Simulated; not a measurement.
# ScPt3: unfolded bands, part 2 of 2

Wanted: the spectral function A(k,E) of ScPt3 along the parent's path. Spin–orbit coupling is left out of the bands unless a step names it.

DFT, LDA, plane-wave PAW, default files, scalar-relativistic.

So far: Set-up; Effective bands.

## Step 2: Effective bands (continued)

Simulated valence spectra by photon energy, shown to 13 eV, since a deeper line would dwarf them at some energies; the 100 % can be that line's tail at the edge; this run's widths, added to any smearing of the DOS itself: Gaussian 0.45 eV, Lorentzian 0.1 eV plus 0.08 an eV of depth. The intensity by binding energy, zero at the Fermi level; values in % of the maximum within 13 eV:

```tsv
binding energy (eV)	21.2 eV	40.8 eV	400 eV	1486.7 eV	5950 eV
-1.0	1.94	1.92	2.32	1.95	1.94
-0.5	3.83	3.79	4.27	3.80	3.79
0.0	25.5	24.9	26.6	24.6	24.6
0.5	43.0	41.1	45.7	39.6	39.9
1.0	53.3	52.3	55.0	51.7	51.8
1.5	73.2	73.5	73.1	74.0	73.9
2.0	96.5	96.7	96.1	97.0	96.8
2.5	99.4	99.4	99.4	99.5	99.5
3.0	79.4	79.9	80.0	80.9	81.2
3.5	83.1	84.0	83.6	85.3	85.5
4.0	75.8	76.7	76.1	77.9	77.9
4.5	70.8	71.5	71.7	72.5	72.6
5.0	76.1	76.5	78.5	77.8	78.4
5.5	64.0	63.6	68.5	64.7	66.4
6.0	32.9	32.4	37.0	33.3	35.0
6.5	16.9	16.4	21.3	17.6	19.6
7.0	8.63	8.32	12.9	9.56	11.3
7.5	4.74	4.53	8.21	5.52	6.81
8.0	2.96	2.82	5.73	3.57	4.45
8.5	2.02	1.93	4.16	2.45	3.01
9.0	1.45	1.40	3.01	1.72	2.00
9.5	1.10	1.08	2.31	1.27	1.37
10.0	0.876	0.864	1.99	1.01	1.04
10.5	0.722	0.714	1.82	0.847	0.842
11.0	0.608	0.602	1.73	0.729	0.704
11.5	-	0.516	1.69	0.641	0.602
12.0	-	0.448	1.68	0.574	0.524
12.5	-	0.393	1.69	0.523	0.462
```

Maxima picked by a test of local sharpness, so broad peaks and shoulders can be missing; peaks within 0.45 eV of a curve's cut are left out. Valence peaks, by row:

```tsv
photon energy (eV)	binding energy (eV)	height (% of the maximum within 13 eV)	main shell	its share (%)
21.2	5.1	76.53	Pt 5d	92.99
21.2	3.5	83.28	Pt 5d	94.42
21.2	2.45	100	Pt 5d	92.15
40.8	5.05	76.85	Pt 5d	96.22
40.8	3.5	84.12	Pt 5d	96.96
40.8	2.45	100	Pt 5d	95.58
400	27.35	206.7	Sc 3p	99.85
400	5.1	79.34	Pt 5d	87.14
400	3.5	83.79	Pt 5d	91.16
400	2.45	100	Pt 5d	89.51
1487	27.35	18.91	Sc 3p	98.6
1487	5.05	78.11	Pt 5d	98.07
1487	3.5	85.45	Pt 5d	98.87
1487	2.45	100	Pt 5d	99
5950	27.35	5.354	Sc 3p	94.28
5950	5.1	78.95	Pt 5d	95.94
5950	3.5	85.62	Pt 5d	97.74
5950	2.45	100	Pt 5d	98.07
```

The intensity has structure finer than the step of the table below, so its rows give means over 1 eV, whole bins alone (the curve runs from -28.9 to 1.43 eV). Peaks (eV: height): Pt L-beta5 -3.1: 100.0; Sc L-alpha -5.4: 69.9, -2.5: 99.7, -0.8: 92.3.

Shapes are the site's partial DOS without matrix elements, which overweights lines from ligand s bands. Intensity against emission energy less the core level's binding energy, zero at the Fermi level; means over each step; values in % of the unpolarised maximum:

```tsv
emission energy less the core level's binding energy (eV)	Pt L-beta5	Sc L-alpha
-28	1.73	0.118
-27	1.88	0.132
-26	2.02	0.101
-25	2.17	0.0877
-24	2.36	0.0871
-23	2.58	0.0920
-22	2.84	0.100
-21	3.15	0.111
-20	3.53	0.124
-19	3.98	0.141
-18	4.53	0.162
-17	5.21	0.188
-16	6.05	0.222
-15	7.12	0.265
-14	8.49	0.324
-13	10.3	0.407
-12	12.7	0.527
-11	16.1	0.714
-10	20.9	1.04
-9	27.9	1.70
-8	38.0	3.64
-7	52.0	12.3
-6	69.0	42.8
-5	85.2	60.9
-4	96.3	51.0
-3	99.5	68.3
-2	93.6	84.7
-1	79.5	72.6
0	61.6	40.3
```

Shapes are the site's partial DOS without matrix elements, which overweights lines from ligand s bands. Emission peaks, by row:

```tsv
line	energy (eV)	height (%)
Pt L-beta5	-3.1	100
Sc L-alpha	-5.4	69.97
Sc L-alpha	-3.45	58.26
Sc L-alpha	-2.45	100
Sc L-alpha	-0.75	92.76
```

Recipe: projected DOS times atomic cross section and asymmetry factor (linear light, 10° from the polarisation), occupied states only, Fermi edge at 300 K, a Lorentzian width of 0.1 eV growing by 0.08 eV per eV of binding energy, and a resolution of 0.45 eV. Curves are cut 10 eV under the photon energy, above any shell that the free atom's threshold puts out of reach, or at the lower edge of the window: 11.2 eV at 21.2 eV, 26.4 eV at 40.8 eV, 28.9 eV at 400 eV, 28.9 eV at 1486.7 eV and 28.9 eV at 5950 eV. A star in tables and legends marks shells that hold the states left over by the projection (1.3 % of the filled ones), a stand-in for orbitals that the files don't project on. Matrix elements of the solid and inelastic losses aren't modelled, nor non-dipole terms, which matter above 3 keV.

How the area divides among the shells (%):

```tsv
shell	21.2 eV	40.8 eV	400 eV	1486.7 eV	5950 eV
Pt 6s	0.2	0.0	1.7	1.4	3.7
Pt 5d	92.0	95.6	36.7	87.0	92.5
Sc 3p	0.0	0.0	57.6	11.1	3.2
Sc 3d	7.3	4.3	3.1	0.1	0.0
```

Cross sections used, in Mb an electron:

```tsv
shell	21.2 eV	40.8 eV	400 eV	1486.7 eV	5950 eV
Pt 6s	0.067	0.012	0.0018	2.6e-4	2.4e-5
Pt 5d	3.6	3.1	0.0093	0.0022	8.3e-5
Sc 3p	-	-	0.036	0.0015	2.0e-5
Sc 3d	3.1	1.8	0.0061	5.7e-5	1.7e-7
```

States with weight above 0.08 nearest the zero at Γ of the zone, within the window kept, -8.8 to 3.2 eV (levels that the program groups as degenerate share a row):

```tsv
E (eV)	weight, total
-6.03	0.08
-5.77	0.24
-2.73	2.43
-1.00	1.47
```

States with weight above 0.08 nearest the zero at X of the zone, within the window kept, -8.8 to 3.2 eV (levels that the program groups as degenerate share a row):

```tsv
E (eV)	weight, total
-6.30	0.32
-6.03	0.64
-5.77	0.92
-2.73	0.19
-1.00	0.18
0.04	0.33
0.52	1.00
2.48	0.99
```

States with weight above 0.08 nearest the zero at U of the zone, within the window kept, -8.8 to 3.2 eV (levels that the program groups as degenerate share a row):

```tsv
E (eV)	weight, total
-4.62	0.80
-3.48	0.19
-2.26	0.11
-1.95	0.66
-1.74	0.23
-1.02	0.41
-0.30	0.39
2.00	0.09
2.48	0.12
2.70	0.21
```

States with weight above 0.08 nearest the zero at K of the zone, within the window kept, -8.8 to 3.2 eV (levels that the program groups as degenerate share a row):

```tsv
E (eV)	weight, total
-4.62	0.80
-3.48	0.19
-2.26	0.11
-1.95	0.66
-1.74	0.23
-1.02	0.41
-0.30	0.39
2.00	0.09
2.48	0.12
2.70	0.21
```

At this lattice the functional leaves a pressure of -6.1 GPa, which narrows the bands against the functional's own equilibrium. At the Fermi level the DOS is 3.17 states/eV a cell, and on the broadened curves Pt 5d holds 82 % of the total there.

## Step 3: What came out

```json
{
 "least gap of the main run, on its meshes and path": "under 0.05 eV or none",
 "weight of the stored levels near the edges (6 eV each way at most) held by levels of under half a state": "44 %, in 10.3 levels a point",
 "strongest listed peak within 13 eV of the zero, at 1486.7 eV": "2.5 eV binding, mostly Pt 5d",
 "strongest listed peak within 13 eV of the zero, at 21.2 eV": "2.5 eV binding, mostly Pt 5d",
 "Pt 5d centre of the filled part": "-3.29 eV (8.9 states an atom)"
}
```

In ScPt3, 26 % of the unfolded weight of the stored levels near the edges (6 eV each way at most) lies in levels of weight 0.8 or more, which follow one band of the small cell, and 44 % in levels under 0.5; close or degenerate levels can share a band's weight without a visible splitting, and the cell has no clear gap on its mesh. At 21.2 eV the valence spectrum has its highest listed peaks within 10.8 eV at 2.5 eV (Pt 5d), 3.5 eV (Pt 5d) and 5.1 eV (Pt 5d). At 1486.7 eV the valence spectrum has its highest listed peaks within 13 eV at 2.5 eV (Pt 5d), 3.5 eV (Pt 5d) and 5.0 eV (Pt 5d). The shell named is the one with most of the intensity, cross sections included, not always the one with most states there. Spin–orbit coupling is left out, which matters for the heavy atoms here. The small cell is a construct: the lattice that results if the sites told apart by the superstructure are taken as alike. No such crystal need exist. Point labels of the unfolded spectra are those of the small cell's ideal zone; band tables of other cells use their own zones, and a strained cell shifts the points a little. In an ordered cell, fractional weights come from the new period, which folds the small cell's bands onto each other and mixes them.

The run (SCF, states at listed k-points, bands and DOS, LDA, ScPt3, 4 atoms, k-mesh 8×8×8, cutoff 420 eV, dense mesh 12×12×12) took 10 s on 2 threads of Arm Neoverse V2, shared host.

[Logs are printed without paths, hosts, clocks, repeated set-up lines and the standing remarks that a program may print on its own settings, such as how far it seeks lower states.]

[Hosts, paths, dates, database ids (printed as entryN), source tags and the programs' standing remarks are cut or masked in the printed files.]

[Maps of the electrostatic potential energy from the program leave out the sawtooth potential of an applied field or a dipole correction, so their vacuum need not be flat; work functions include it.]
